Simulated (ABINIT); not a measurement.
CsCdCl3 (Pm-3m), treated twice.

The database entry behind the starting cell is an old determination (1928), so it need not match the best structure at ambient conditions.

Symmetry: Pm-3m, No. 221, cubic system. Conventional cell: a = 5.200 Å, b = 5.200 Å, c = 5.200 Å, α = 90.00°, β = 90.00°, γ = 90.00°. Cs has 12 Cl at 3.68 Å nearest. Cd has 6 Cl at 2.60 Å nearest. Nearest to Cl lie 2 Cd at 2.60 Å and 4 Cs at 3.68 Å. Farther neighbours and most contacts between anions are not listed.

```
Cs Cd Cl
1.0
     5.20000    0.00000    0.00000
     0.00000    5.20000    0.00000
     0.00000    0.00000    5.20000
Cs Cd Cl
1 1 3
Direct
  0.00000 0.00000 0.00000
  0.50000 0.50000 0.50000
  0.00000 0.50000 0.50000
  0.50000 0.00000 0.50000
  0.50000 0.50000 0.00000
```

The cell and positions come from the Crystallography Open Database and are kept as given unless a step says otherwise. Spin-orbit coupling is left out unless a run names it.

The first (ABINIT, G0W0 on LDA, norm-conserving files, 2×2×2 mesh, 196 bands, screening to 130.6 eV, Godby-Needs plasmon pole) moved the gap on the mesh from 1.51 eV to 3.70 eV.

What gap does the second give (ABINIT, evGW0 on LDA, norm-conserving files, 2×2×2 mesh, 196 bands, screening to 130.6 eV, Godby-Needs plasmon pole, carried to self-consistency)?

3.98 eV, that is +0.29 eV from the first. Updating the levels in G widens the gap a little.

The 2×2×2 mesh is coarse for this cell, which bears on the long-range parts of exchange and screening.

This is the ideal cubic cell; many perovskites, halides above all, are cubic only on average, and local tilts or off-centring can widen the gap.

Wall times in the study that this comes from, which may hold more runs than are used here (ABINIT, LDA, CsCdCl3, 5 atoms, cutoff 47 Ha), all on 4 MPI ranks of Arm Neoverse V1, shared host:

| run | k-mesh | bands | screening cutoff | frequencies | runs | wall time |
| --- | --- | --- | --- | --- | --- | --- |
| SCF | 4×4×4 | – | – | – | 1 | 1.7 min |
| states at fixed density | 2×2×2 | 214 | – | – | 1 | 3.8 min |
| screening | 2×2×2 | 196 | 4.8 Ha | plasmon pole | 1 | 82 s |
| G0W0 self-energy | 2×2×2 | 196 | 4.8 Ha | plasmon pole | 1 | 26 s |
| evGW0 self-energy, one cycle | 2×2×2 | 196 | 4.8 Ha | plasmon pole | 4 | 5.9 min each |

Each time is that of one step. Some steps read the files of earlier runs, which need not all be listed here.

[Paths, hosts, dates, memory and timing lines, banners, echoed tables and standing remarks are left out of the program output.]

[Logs are printed without paths, hosts, clocks, repeated set-up lines and the standing remarks that a program may print on its own settings, such as how far it seeks lower states.]

[Runs of the session that timed out or met a known fault of the program may be left out.]

[Hosts, paths, dates, database ids (printed as entryN), source tags and the programs' standing remarks are cut or masked in the printed files.]

[G0W0 gaps are taken among the corrected bands and points alone; a level outside them can change the order at an edge.]

[Where the unnamed code stands beside ABINIT at settings called matched, ABINIT's density can come from a denser mesh and the files from another edition; pairs whose starting gaps differed by over 0.03 eV were left out, so agreement reads better than it is.]
